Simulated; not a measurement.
# Charge state +1 of Si_N in AlN (F-43m), part 2 of 2

How does the lattice of AlN (F-43m) respond to Si_N at charge +1, and which states lie at the filling edge? The model is a cell of 54 host atoms with 1 N taken out and 1 Si put in.

Plane-wave PAW DFT, r2SCAN; relaxation and single points of a defect supercell at fixed charge in a uniform background.

So far: The starting structure; Relaxation, r2SCAN.

### 3. Single point

Level of this step: plane-wave PAW DFT, r2SCAN; single point of a charged defect supercell on the structure relaxed with r2SCAN; PAW set soft_1.

Defect states can disperse in a cell of this size, so the energy is taken again at a 2×2×2 shifted mesh, on the relaxed structure. This run also reports how far each state near the gap is spread.

The sampling is now a 2×2×2 shifted mesh.

File qp1.point/input.yaml:

```yaml
crystal:
  checkpoint: "../qp1.relax_smeared.run"
  host: checkpoint
total_charge: 1
basis:
  ecutwfc: 500
  xc_grid: 2
hamiltonian:
  xc: r2scan
  pseudopotentials: { kind: paw, paw: { folder: soft_1 } }
kpoints:
  mp_grid: { grid: [2, 2, 2], shift: [0.5, 0.5, 0.5] }
scf:
  occupations: { method: fermi_dirac, width: 0.01 }
  max_iter: 80
output:
  forces: true
  eigenvalues: true
  charged_corrections:
    epsilon: 4.64
    static_epsilon: 8.51
    defect_position: [0.416667, 0.416667, 0.416667]
  eigenstates: { localisation: true }
  populations: true
  band_densities: [{ bands: [v1, v1] }, { bands: [c1, c1] }]
  write_density: true
  write_potential: true
  volumetric_format: npy
  elf: true
checkpoint:
  read: "../qp1.relax_smeared.run"
  write: "../qp1.point.run"
  compress: false
  write_wavefunctions: false
  write_every: 100000
```

Command:

```console
$ dft run input.yaml --threads 4 --pin off --max-ram 7536MiB --backend cpu --events-out ev --progress --plain --runs-dir out
```

Numbers of over 12 decimals in the logs are rounded to 6 here.

The program printed:

```text
[...]
crystal.checkpoint: the structure is that of <dir>, a `relax` run, at its step 19: its result, under r2scan at a charge of 1 e; 54 atoms read, 0 with a starting moment; crystal.structure_sha256 for this input is
[...]
Crystal: 54 atoms, lattice volume = 563.102 Å³
Basis set: ecut = 500 eV, 14331 PW (Γ), exchange–correlation on 144×144×144 points (8 copies of the dense FFT grid, shifted against one another)
Bands: 161, of which v1, the nominal top of the filled ones, is band 107 counted from 1 (106 counted from 0)
Symmetry: 1 space group operations
[...]
k-points: 4 of 8 (time reversal used)
[...]
Stability of the state it starts from, as read at its close in the unpolarized treatment: not read negative (Ritz values of 1 − χ₀K, real part plus size of imaginary part, from 1.1 to 4.1, by its mixing steps under no symmetry)
[...]
SCF iter   9: F=-25320.660628 eV  HF=-25320.660628 eV  |F-HF|=1.67e-8  |Δ(HF+E_count)|=   1.85e-8  Δρ=2.02e-6  dr2=3.17e-8  dr2_τ=1.08e-9  ethr=4.67e-11  ⟨swp⟩=17.2  Hψ=5392  notcnv=0
SCF 1 converged in 9 iterations: F = -25320.660628 eV  dr2 = 3.17e-8
[...]
SCF converged after 9 iterations
Free energy (F): -25320.660628 eV
[...]
Internal energy: -25320.654957 eV  (E = F + TS)
E sigma→0 (E₀):  -25320.657792 eV
Entropy (-TS):   -0.005671 eV (-0.105 meV/atom)
Fermi energy:    8.608841 eV
[...]
--- Forces (eV/Å), atoms counted from 1 ---
  atom   1  Al     0.03994692     0.06782836     0.01024535
  atom   2  N     -0.04058418    -0.10695114     0.06193378
  [... 7 atoms left out ...]
  atom  10  N     -0.00858579    -0.01167702    -0.08747766
  [... 5 atoms left out ...]
  atom  16  N      0.12816658    -0.12653115     0.01570465
  [... 10 atoms left out ...]
  atom  27  Al     0.06356042    -0.04841511    -0.06198659
  atom  28  Si     0.07146948    -0.34831773     0.41759441
  atom  29  Al     0.17905893     0.42859530    -0.09061153
  [... 2 atoms left out ...]
  atom  32  N     -0.12726922    -0.06635939     0.08856287
  atom  33  Al    -0.05598137    -0.01577360    -0.40097178
  atom  34  N      0.00631246     0.02851398     0.00377335
  [... 5 atoms left out ...]
  atom  40  N     -0.22497945     0.05982118     0.06764874
  [... 4 atoms left out ...]
  atom  45  Al     0.05344564     0.42568015    -0.24823690
  [... 9 atoms left out ...]
  max |Σ_I F_I| component: 1.35e-2 eV/Å
--- Charged-cell corrections in eV (Makov–Payne, q = +1.000 e, ε = 4.640 of the electrons, 8.510 with the ions) ---
[...]
E_corr1          = +0.542727  (monopole, q²α_M/2εL)
  F Makov-Payne    = n/a  (the rows are of the electrons' constant alone; dft place-levels tells what screens the charge)
[...]
--- Band table (eV) ---
[...]
[... further k-points left out ...]
--- Löwdin populations: 54 sites ---
  site symbol       q [e]
     0     Al      1.8736
     1      N      6.0320
  [... 7 atoms left out ...]
     9      N      6.0434
  [... 5 atoms left out ...]
    15      N      5.9966
  [... 10 atoms left out ...]
    26     Al      2.0536
    27     Si      4.2559
    28     Al      2.0463
  [... 2 atoms left out ...]
    31      N      6.0215
    32     Al      1.9761
    33      N      6.0389
  [... 5 atoms left out ...]
    39      N      5.9625
  [... 4 atoms left out ...]
    44     Al      2.0161
  [... 9 atoms left out ...]
  spilling = 0.008082 (of n_electrons = 214.000000)
--- Band densities, each state counted as filled ---
  window                                       electrons  max residual (eV)  cut levels
  bands: [v1, v1]                               2.000000             1.5e-9           0
  bands: [c1, c1]                               2.000000             1.2e-4           0
```

The job ended after 51 s (4 threads of Arm Neoverse V1, shared host; peak memory 2.5 GiB; 3.2 min of CPU time).

Under r2SCAN at a 2×2×2 shifted mesh the largest force component on this structure is 0.43 eV/Å, so it isn't at rest in these settings.

From eigenstates.tsv, first k-point; energies on the run's zero. The participation number counts the atoms that a state is spread over, of 54; bands count from 0.

```csv
spin,band,energy (eV),occupation,participation,largest share on,share
both,101,6.484,2.00,27.1,N42,0.08
both,102,6.507,2.00,29.2,N50,0.07
both,103,6.728,2.00,20.5,N48,0.11
both,104,6.738,2.00,22.0,N52,0.08
both,105,8.423,2.00,5.7,Si28,0.37
both,106,8.598,1.49,5.9,Si28,0.36
both,107,9.103,0.00,5.3,Si28,0.38
both,108,11.491,0.00,38.2,Al27,0.06
both,109,11.703,0.00,39.3,Al29,0.06
both,110,11.807,0.00,41.8,Al33,0.06
both,111,12.137,0.00,36.2,Al27,0.08
```

Valence electrons by atom (Löwdin), nearest atoms first, with the excess over far atoms of the same element, which can also hold differences between inequivalent host sites (the log counts sites from 0):

```csv
atom,distance from the centre (Å),electrons,excess
Si28,0.27,4.256,-
Al33,2.12,1.976,0.094
Al45,2.25,2.016,0.134
Al29,2.26,2.046,0.164
Al27,2.27,2.054,0.171
N40,3.02,5.962,-0.075
N16,3.05,5.997,-0.041
N32,3.10,6.021,-0.016
```

Electrostatic potential energy in the ac plane at fractional y = 0.417, through the centre, with atoms of N and Si within 0.45 Å of it. With pseudopotentials it is smooth inside the atoms' cores, unlike the true potential.

Values in eV, 13 rows by 16 columns, each cell a mean:
```
 -6   5  10   7  -4  -6   2   9   9  -2  -6  -3   7   9   3  -6
 -1   5  10  10   7   1   2  10  12   9   3   1   8  11  11   6
-22 -26   2   6   6  -5 -31 -10   9  10   5 -23 -16   8  10   8
 -7 -29 -12   0  -5  -1 -20 -26   1  -1   0 -15 -33  -7   1   0
 -4   4   8   7  -3  -3   6   8   7  -4  -6  -2   4   6   0  -7
 -3   5  11  11   8   4   7  11  11   7  -1  -1   8  11   9   1
 -9  -6  10  12   7 -11 -16  -1  10  11   8 -11  -6  10  11   9
-17 -39 -10   9   8  -9 -20 -20   0   8   6 -18 -38  -8   5   5
 -2  -6  -3   2  -2   2  -5 -13  -1   2  -5  -3  -7  -1  -1  -6
 -5   5   9   5  -4  -2   7   9   9   7  -4  -6  -2   8   6  -3
 -1   2  10  10   7   3   3  11  12  11   8  -2   1   8  10   9
-18 -35  -6   8   7  -5 -33 -14   8   7   7 -22 -28   1   7   8
 -2 -18 -12   2  -4  -2 -17 -24   1  -4  -3  -7 -27 -12  -1  -4
```
Columns run along a (9.3 Å; values clipped at the 3rd and 97th percentile), rows up along c (9.3 Å). Atoms in or near the plane, at fractional coordinates: N at (0.08, 0.09), N at (0.08, 0.42), N at (0.07, 0.76), N at (0.42, 0.08), Si at (0.42, 0.43), N at (0.42, 0.76), N at (0.76, 0.07), N at (0.76, 0.42), N at (0.75, 0.75).

Valence density in the ac plane at fractional y = 0.417, through the centre, with atoms of N and Si within 0.45 Å of it. It is the smooth field of the valence electrons, not physical close to the nuclei.

Ten even steps from '_' (0.1 e/Å³) to '@' (3.5 e/Å³), each cell a mean:
```
______....____________......__________........______
____________________________________________________
....____________......______________..______________
----::__________..----::__________::--::..________..
++%%##--..______::++@@**::________::**##==..______..
==@@@@##::______..++@@@@**::______::##@@%%==..____..
::++%%##--..______::**%%##--..____..==%%@@**::______
__..----::..________..----::..______..--==--::______
________________________________________......______
____________________________________________________
..________________..________________..______________
::::..____________....____________..--::..________..
==##**::__________________________::++##++..______..
++@@@@**::________________..______..**@@@@++..____..
::**@@%%--..____....______....____..--##@@##::______
__::====--..______....__......______..::====::..____
____......______________________________......______
____________________________________________________
..__________________________________________________
::--::__________..::::..__________..::::..________..
==##**--________::++**==..________::==**--..______..
==@@@@##::______::**@@@@==..______::**@@%%==..____..
::**@@%%==..____..--%%@@##::______..==%%@@##::______
__::--==--..______..--++++::..______..--**++::..____
```
Columns run along a (9.3 Å), rows up along c (9.3 Å). Atoms in or near the plane, at fractional coordinates: N at (0.08, 0.09), N at (0.08, 0.42), N at (0.07, 0.76), N at (0.42, 0.08), Si at (0.42, 0.43), N at (0.42, 0.76), N at (0.76, 0.07), N at (0.76, 0.42), N at (0.75, 0.75).

ELF in the ac plane at fractional y = 0.417, through the centre, with atoms of N and Si within 0.45 Å of it. It is the smooth field of the valence electrons, not physical close to the nuclei.

Ten even steps from '_' (0.03) to '@' (0.93), each cell a mean:
```
__==**####**--____::**######**::____--**##%%%%**..__
::....::::::....::::..::----::....::....::==--::..::
%%##==..____..==##%%**--..____..++####++::______::**
@@%%%%++::__..++%%%%@@%%++..__..**%%@@%%**::____==##
%%++**%%**::..++%%##++##%%++....**%%####%%##--__--##
%%--..**%%**..==%%%%--::##%%==..++%%**::==%%##::::##
%%%%++##@@##::..++%%##++##@@##::--%%%%++==%%%%++..++
**%%%%%%%%##--__..++##%%%%%%%%--__==%%%%%%%%@@##::..
..==****++==::::------==******::____--**######++..__
::....::....::**%%%%++::..::......::::::::--::......
####==..____--##@@@@@@**::____..==####++::______::**
@@@@%%++..__--**%%%%%%%%**--__..++%%@@%%##--____--##
%%######==..--****++++**####--..==%%%%**####==..--##
%%--::####----####++--==**%%##----####::--%%##--::##
@@##--**%%**--**@@%%++==**@@@@##--**%%**==##@@**::++
**%%%%%%%%%%----%%@@%%****@@@@@@==::**%%%%%%%%##::..
..==**######--__--##@@%%##%%@@%%==__..++######++..__
::..::------..__..::==++**++++++::______--==--::....
##**--..____..--++++--::........::==++==::..____::++
%%@@%%++..__..++%%%%%%++::____..==##%%%%##--..__--##
%%####%%++....++%%%%##%%**--__..++%%%%%%%%##--..--##
%%==..**%%++..==####::==%%##--..++%%##--==%%**::::##
%%%%==++%%%%--::##%%++::##@@##::--%%%%++::##%%++..==
**%%%%%%%%%%++__--%%@@%%%%@@%%--__==%%%%##%%@@##::..
```
Columns run along a (9.3 Å), rows up along c (9.3 Å). Atoms in or near the plane, at fractional coordinates: N at (0.08, 0.09), N at (0.08, 0.42), N at (0.07, 0.76), N at (0.42, 0.08), Si at (0.42, 0.43), N at (0.42, 0.76), N at (0.76, 0.07), N at (0.76, 0.42), N at (0.75, 0.75).

From the caveats of place-levels on the r2SCAN run of this state at a 2×2×2 shifted mesh, each cut to its opening words:

- charge +1: it parts from the run at its places by a charge that spreads by about 1.5 Å along one vector (1.3 Å or more is wide), by its potential at epsilon 4.64, taken [...]
- charge +1: the host's ions (past the first shell or, of a walk that freed a part, those that it held) aren't shown at rest: they stand up to 0.122 Å off their sites, 2.13 [...]

### 4. Results

```json
{"charge": "+1", "total moment": "none, the run has no spin polarisation", "energy over the lowest state of this charge, uncorrected": "0.47 eV", "energy gained in the first finished relaxation of this state as set up": "8.33 eV, from the randomly displaced start", "largest displacement from the ideal sites": "0.39 Å", "neighbours of Si28": "Al 2.18, Al 2.18, Al 2.23, Al 2.39, N 2.82, N 2.96, N 2.97 Å", "correction by place-levels, image charge and alignment (r2SCAN)": "0.40 eV", "move of Si28 off its site": "0.27 Å", "states at the filling edge": "filled in part"}
```

**Reading.** At charge +1 the cell relaxes by 8.33 eV from its start (a figure that depends in part on that start) in its first finished relaxation; after the last one (r2SCAN) atoms stand up to 0.39 Å from the ideal sites. place-levels (r2SCAN) holds charge +1 at 2 μB (lowest) and 0 μB (0.46 eV over the lowest), and puts (+1/0) at 1.81 eV above the valence top, with a gap of 3.92 eV. Another run of this charge, with another spin or start, lies 0.47 eV lower under r2SCAN at a 2×2×2 shifted mesh, so this is not the ground state. The energy fell by 8.331 eV from the randomly displaced start; against the sites as typed, Al45 ends farthest off, by 0.39 Å, once the mean shift is taken out. Under r2SCAN at a 2×2×2 shifted mesh, some levels at the filling edge are filled in part, under a smearing of 0.01 eV. Fixed occupations did not converge here, and a width of 0.01 eV did. Limits: r2SCAN makes the gap too small and tends to spread out bound carriers; force components of up to 0.43 eV/Å remain in a run at the final settings.

[Logs are printed without paths, hosts, clocks, repeated set-up lines and the standing remarks that a program may print on its own settings, such as how far it seeks lower states.]

[Hosts, paths, dates, database ids (printed as entryN), source tags and the programs' standing remarks are cut or masked in the printed files.]

[A defect's name tells the site on which it was built; relaxed atoms can leave that site.]

[For some hosts the program warned that the k-mesh of the response run may be too coarse for force constants and the static dielectric constant; such warnings are not shown here.]
